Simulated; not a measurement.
# InGaSe2 (model structure): what the settings do to the optical spectrum, part 2 of 2

How far do the settings move the optical read-outs of InGaSe2 (model structure)? The cell was made here by substitution or stacking, whether or not such a phase is known.

DFT, PBE, plane-wave PAW, default files, scalar-relativistic, independent-particle optical response without local fields.

So far. Step 4 (Settings drawn wide): The static polarisability stays at 5.14 Å, the least direct gap stays at 1.48 eV, the onset stays at 1.64 eV and the strongest peak stays at 3.91 eV, at about the same cost. Step 5 (Functional LDA): The static polarisability goes from 5.14 to 5.49 Å, the least direct gap goes from 1.48 to 1.34 eV, the onset goes from 1.64 to 1.46 eV and the strongest peak goes from 3.91 to 3.80 eV, at about the same cost.

## 7. Second-order susceptibility

Perturbation theory gives the static χ(2) as a third derivative of the energy, with local fields and without empty bands; it vanishes with a centre of inversion.

This step: DFT, PBE, plane-wave PAW, default files, scalar-relativistic, static second-order response by perturbation theory.

The input, input.yaml:

```yaml
crystal:
  lattice:
    - [3.9426858293, 0.0, 0.0]
    - [1.9713429146, 3.4144660873, 0.0]
    - [0.0, 0.0, 33.642666337]
  atoms:
    - { symbol: In, position: [0.0, 0.0, 0.3460487238] }
    - { symbol: Se, position: [0.6666666667, 0.6666666667, 0.3860884109] }
    - { symbol: Se, position: [0.6666666667, 0.6666666667, 0.2338183889] }
    - { symbol: Ga, position: [0.0, 0.0, 0.2672606172] }
  periodic: [true, true, false]
kpoints:
  mp_grid: { grid: [8, 8, 1] }
scf:
  occupations: { method: fixed }
hamiltonian:
  xc: pbe
  pseudopotentials: { kind: paw }
dielectric:
  raman: true
```

The run is started by

```
> dft run input.yaml --threads 4 --pin off --max-ram 8192MiB --backend cpu --events-out ev --progress --plain --runs-dir out
```

Numbers of over 12 decimals in the logs are rounded to 6 here.

The program printed:

```text
Engine: dft, aarch64-unknown-linux-gnu
Pseudopotentials: kind: paw
Pseudopotential: In, paw, valence charge 13, recommended cutoff 420 eV (normal), In.paw
Pseudopotential: Se, paw, valence charge 16, recommended cutoff 420 eV (normal), Se.paw
Pseudopotential: Ga, paw, valence charge 13, recommended cutoff 420 eV (normal), Ga.paw
Functional definition: PBE
  parameter kappa = 0.804
  parameter beta = 0.066725
  exchange = pbe_x(kappa = kappa, mu = beta*pi^2/3)
  correlation = pbe_c(beta = beta)
Crystal: 4 atoms, lattice volume = 452.903 Å³
Basis set: ecut = 420 eV, 8981 PW (Γ), exchange–correlation on 54×54×450 points (8 copies of the dense FFT grid, shifted against one another)
Bands: 35, of which v1, the nominal top of the filled ones, is band 29 counted from 1 (28 counted from 0)
Symmetry: 6 space group operations
k-points: 21 of 64 (irreducible under 2 space group operations, time reversal used)
Non-local potential: In, projectors of the file, l = 0: 2, l = 1: 2, l = 2: 2, l = 3: 2
Non-local potential: Se, projectors of the file, l = 0: 2, l = 1: 2, l = 2: 3, l = 3: 1
Non-local potential: Ga, projectors of the file, l = 0: 2, l = 1: 2, l = 2: 3, l = 3: 1
PAW form: soft (Blöchl's): semilocal exchange-correlation on the pseudo side does not see the compensation charge
PAW one-centre angular grid: In, 590 points (default); XC on 64 Gauss nodes
PAW one-centre angular grid: Se, 590 points (default); XC on 64 Gauss nodes
PAW one-centre angular grid: Ga, 590 points (default); XC on 64 Gauss nodes
Initial density: superposition of atomic densities (neutral atoms: chi_scale 0, normalization atom), corrected by the library's trained network
Initial wavefunctions: pseudopotential atomic-orbital guess
Functional: x = pbe(κ = 0.804, μ = 0.219515), c = pbe(β = 0.066725)
SCF iter   1: F=—  HF=-20321.158759 eV  |F-HF|=—  |Δ(HF+E_count)|=         —  Δρ=1.14e-3  dr2=5.93e-2  ethr=1.77e-3  ⟨swp⟩=6.9  Hψ=2921  notcnv=0  defer=84
preconditioner: auto → Resta (q_TF=auto, 1.937 Å⁻¹)  ε∞=1.6  [insulator: Δε(μ)=1.433 eV  Ē_g=14.054 eV  n_scr=62 (ndim 8)  ℏωp=10.8 eV  f_vac=0.742  ε∞_Penn≈1.6  vacuum switching on, ρ_ref=1.4e-2 e/Å³]
SCF iter   2: F=—  HF=-20321.177320 eV  |F-HF|=—  |Δ(HF+E_count)|=   1.86e-2  Δρ=1.99e-3  dr2=2.76e-1  ethr=1.02e-4  ⟨swp⟩=4.2  Hψ=1518  notcnv=0  defer=84
SCF iter   3: F=—  HF=-20321.150069 eV  |F-HF|=—  |Δ(HF+E_count)|=   2.73e-2  Δρ=3.22e-4  dr2=1.43e-3  ethr=1.02e-4  ⟨swp⟩=3.8  Hψ=903  notcnv=0  defer=84
SCF iter   4: F=—  HF=-20321.150375 eV  |F-HF|=—  |Δ(HF+E_count)|=   3.05e-4  Δρ=1.77e-4  dr2=3.79e-4  ethr=2.47e-6  ⟨swp⟩=3.0  Hψ=1433  notcnv=0  defer=84
SCF iter   5: F=—  HF=-20321.150394 eV  |F-HF|=—  |Δ(HF+E_count)|=   1.92e-5  Δρ=5.92e-5  dr2=2.13e-5  ethr=6.53e-7  ⟨swp⟩=2.9  Hψ=1085  notcnv=0  defer=84
SCF iter   6: F=—  HF=-20321.150414 eV  |F-HF|=—  |Δ(HF+E_count)|=   2.02e-5  Δρ=2.37e-5  dr2=7.38e-6  ethr=3.67e-8  ⟨swp⟩=3.0  Hψ=1435  notcnv=0  defer=84
SCF iter   7: F=—  HF=-20321.150414 eV  |F-HF|=—  |Δ(HF+E_count)|=   4.39e-7  Δρ=9.87e-6  dr2=4.65e-7  ethr=1.27e-8  ⟨swp⟩=2.6  Hψ=1098  notcnv=0  defer=84
SCF iter   8: F=—  HF=-20321.150412 eV  |F-HF|=—  |Δ(HF+E_count)|=   1.62e-6  Δρ=2.73e-6  dr2=3.97e-8  ethr=8.02e-10  ⟨swp⟩=3.0  Hψ=1498  notcnv=0  defer=84
SCF iter   9: F=—  HF=-20321.150412 eV  |F-HF|=—  |Δ(HF+E_count)|=   2.33e-8  Δρ=8.09e-7  dr2=2.45e-9  ethr=6.84e-11  ⟨swp⟩=2.9  Hψ=1512  notcnv=0  defer=84
SCF iter  10: F=—  HF=-20321.150412 eV  |F-HF|=—  |Δ(HF+E_count)|=   1.66e-8  Δρ=3.30e-7  dr2=4.30e-10  ethr=4.23e-12  ⟨swp⟩=2.6  Hψ=1452  notcnv=0  defer=84
[...]
SCF iter  12: F=—  HF=-20321.150412 eV  |F-HF|=—  |Δ(HF+E_count)|=  9.68e-10  Δρ=6.40e-8  dr2=1.47e-10  ethr=1.00e-12  ⟨swp⟩=2.0  Hψ=789  notcnv=0
SCF iter  13: F=-20321.150412 eV  HF=-20321.150412 eV  |F-HF|=2.07e-10  |Δ(HF+E_count)|=  3.09e-10  Δρ=2.62e-8  dr2=9.19e-12  ethr=1.00e-12  ⟨swp⟩=2.4  Hψ=1519  notcnv=0
SCF 1 converged in 13 iterations: F = -20321.150412 eV  dr2 = 9.19e-12
[...]
NSCF: frozen V_eff on 1 k-points
DFPT response loops at Γ: preconditioner auto → none (the input reference at scf.mixing.eps_inf says where Resta's filter doesn't serve); β = 0.50; Broyden in place of MSR1
── the response to a field inside a basis, on 16×16×2 k-points: an SCF that follows is theirs, and a resumed run solves both again ──
Bands: 30, of which v1, the nominal top of the filled ones, is band 29 counted from 1 (28 counted from 0)
k-points: 136 of 512 (irreducible under 2 space group operations, time reversal used)
[...]
Eigensolver: Dense (136 Hₖ)
[...]
SCF 1 converged in 8 iterations: F = -20321.124627 eV  dr2 = 3.22e-11
[...]
DFPT response loops at Γ: mixed as the last ones told, above
DFPT response loops at Γ: mixed as the last ones told, above
```

The job ended after 25 min (4 threads of Arm Neoverse V2, shared host; peak memory 3.8 GiB).

Reading the cycles: dr2 is the Hartree energy of the density residual (eV), the measure of convergence; HF is the Harris–Foulkes estimate of the energy, which meets the free energy F at convergence.

The run was cut off at the time limit after its SCF cycle had converged; no result of it is taken.

## 8. Functional PBEsol

The cell stays as it is, so only the potential changes with the functional.

This step: DFT, PBEsol, plane-wave PAW, default files, scalar-relativistic, independent-particle optical response without local fields.

input.yaml: that of step 7 with these lines changed.

```diff
@@ -16,5 +16,10 @@
 hamiltonian:
-  xc: pbe
+  xc: pbesol
   pseudopotentials: { kind: paw }
-dielectric:
-  raman: true
+output:
+  optics:
+    e_range: [0, 10]
+    de: 0.05
+    sigma: 0.1
+    nscf_kmesh: { grid: [15, 15, 1] }
+    bands: { spectra_wanted_up_to: 10 }
```

The program printed:

```text
[...]
Crystal: 4 atoms, lattice volume = 452.903 Å³
Basis set: ecut = 420 eV, 8981 PW (Γ)
Bands: 35, of which v1, the nominal top of the filled ones, is band 29 counted from 1 (28 counted from 0)
[...]
k-points: 10 of 64 (time reversal used)
[...]
SCF 1 converged in 15 iterations: F = -20118.921319 eV  dr2 = 4.62e-13
[...]
SCF converged after 15 iterations
Free energy (F): -20118.921319 eV
[...]
Fermi energy:    -5.931262 eV
[...]
(head of the table of spectra)
# eps_inf(xx yy zz) = 2.980476 2.980476 2.845679
# eps_inf_bands = all
# eps_inf_summed_bands(xx yy zz) = 2.948334 2.948334 2.811861
# eps_inf_completed(xx yy zz) = 2.980476 2.980476 2.845679
# k_sum = mesh_cells
# eps2_relative_error = 0.0004
# eps_inf_relative_error = 0.0040
# f_sum_n_eff(xx yy zz) = 19.385570 19.385570 19.199367 of n_electrons = 58.000000
# f_sum_n_eff_momentum_only(xx yy zz) = 17.710983 17.710983 17.438778
# n_bands = 67
# n_bands_set_by = photon_energy
# valid_up_to_ev = 15.114644
# evaluated_top_ev = 64.900000
# all_electron_strengths = true
# band_completion = completed
# lanczos_steps = 8
# wanted_up_to_ev = 10.000000
# change_inside_cells = 0.0004 (estimated)
```

Elapsed: 89 s, on 4 threads; peak memory 1.5 GiB.

Read-outs, printed or worked out from the files:

| Property | Result |
| --- | --- |
| static polarisability along x | 5.302 Å |
| onset (0.5 % absorbance, or the direct gap if higher) | 1.583 eV |
| strongest absorbance peak | 3.864 eV |
| peak absorbance | 33.81 % |
| least direct gap on the mesh | 1.422 eV |
| bands summed | 67 |
| spectra valid up to | 15.11 eV |
| electrons in the f-sum | 19.39 |

The absorbance of the free sheet has structure finer than the step of the table below, so its rows give means over 0.5 eV, whole bins alone (the curve runs from 0 to 10 eV). Peaks (eV: height): base run 3.90: 33.4, 6.00: 20.8; functional PBEsol 3.85: 33.7, 5.95: 21.7.

The runs together. Table of absorbance of the free sheet by photon energy; means over each step:

```tsv
photon energy (eV)	base run (%)	functional PBEsol (%)
1.0	0	0
1.5	0.213	0.293
2.0	0.831	0.969
2.5	3.41	3.65
3.0	5.21	5.95
3.5	12.4	14.1
4.0	27.0	26.6
4.5	18.9	18.7
5.0	15.8	15.7
5.5	14.1	14.2
6.0	18.9	19.4
6.5	17.1	16.8
7.0	12.9	12.2
7.5	9.34	8.94
8.0	8.38	8.17
8.5	6.62	6.61
9.0	7.65	7.50
9.5	6.78	6.67
```

The static polarisability goes from 5.14 to 5.30 Å, the least direct gap goes from 1.48 to 1.42 eV, the onset goes from 1.64 to 1.58 eV and the strongest peak goes from 3.91 to 3.86 eV, at about the same cost.

## 9. Runs side by side

Missteps, static runs and runs along another axis are left out of this table.

Times are for 4 threads of Arm Neoverse V2, shared host. The runs compared:

```tsv
no.	run	static polarisability along x (Å)	onset (0.5 % absorbance, or the direct gap if higher) (eV)	least direct gap on the mesh (eV)	strongest absorbance peak (eV)	time	memory (GiB)
1	spectrum	5.142	1.640	1.480	3.913	87 s	1.5
2	settings drawn wide	5.142	1.640	1.480	3.913	88 s	1.5
3	functional LDA	5.487	1.463	1.336	3.797	90 s	1.5
4	functional PBEsol	5.302	1.583	1.422	3.864	89 s	1.5
```

## 10. What came out

```
static polarisability along x                         : 5.14 Å
onset (0.5 % absorbance, or the direct gap if higher) : 1.64 eV
strongest absorbance peak                             : 3.91 eV
peak absorbance                                       : 33.5 %
```

What this shows: The static polarisability, missteps apart, moves most in “functional LDA” (+7 %) and “functional PBEsol” (+3 %). It changes by under 1 % in “settings drawn wide”. In the base run the highest peak of the absorbance is 33.5 % of normally incident light, at 3.91 eV (E ∥ x, up to 10 eV). Across the runs of step 9 the static polarisability along x runs from 5.14 Å (spectrum) to 5.49 Å (functional LDA). Excitons and phonon-assisted transitions are missing, and so are local fields; PBE gaps are as a rule too small, which pulls the onset down and the polarisability up. In the base run ε includes the program's bounded estimate of what the bands above those summed add. Spin-orbit coupling is left out although heavy atoms are present. In the base run the cell is 33.6 Å high, and the in-plane polarisability is (ε − 1) times that height over 4π; a run in another cell uses its own height. Besides steps told in other documents, this task had 1 step that ran out of time; those not told in a step above aren't shown.

[Logs are printed without paths, hosts, clocks, repeated set-up lines and the standing remarks that a program may print on its own settings, such as how far it seeks lower states.]

[Hosts, paths, dates, database ids (printed as entryN), source tags and the programs' standing remarks are cut or masked in the printed files.]
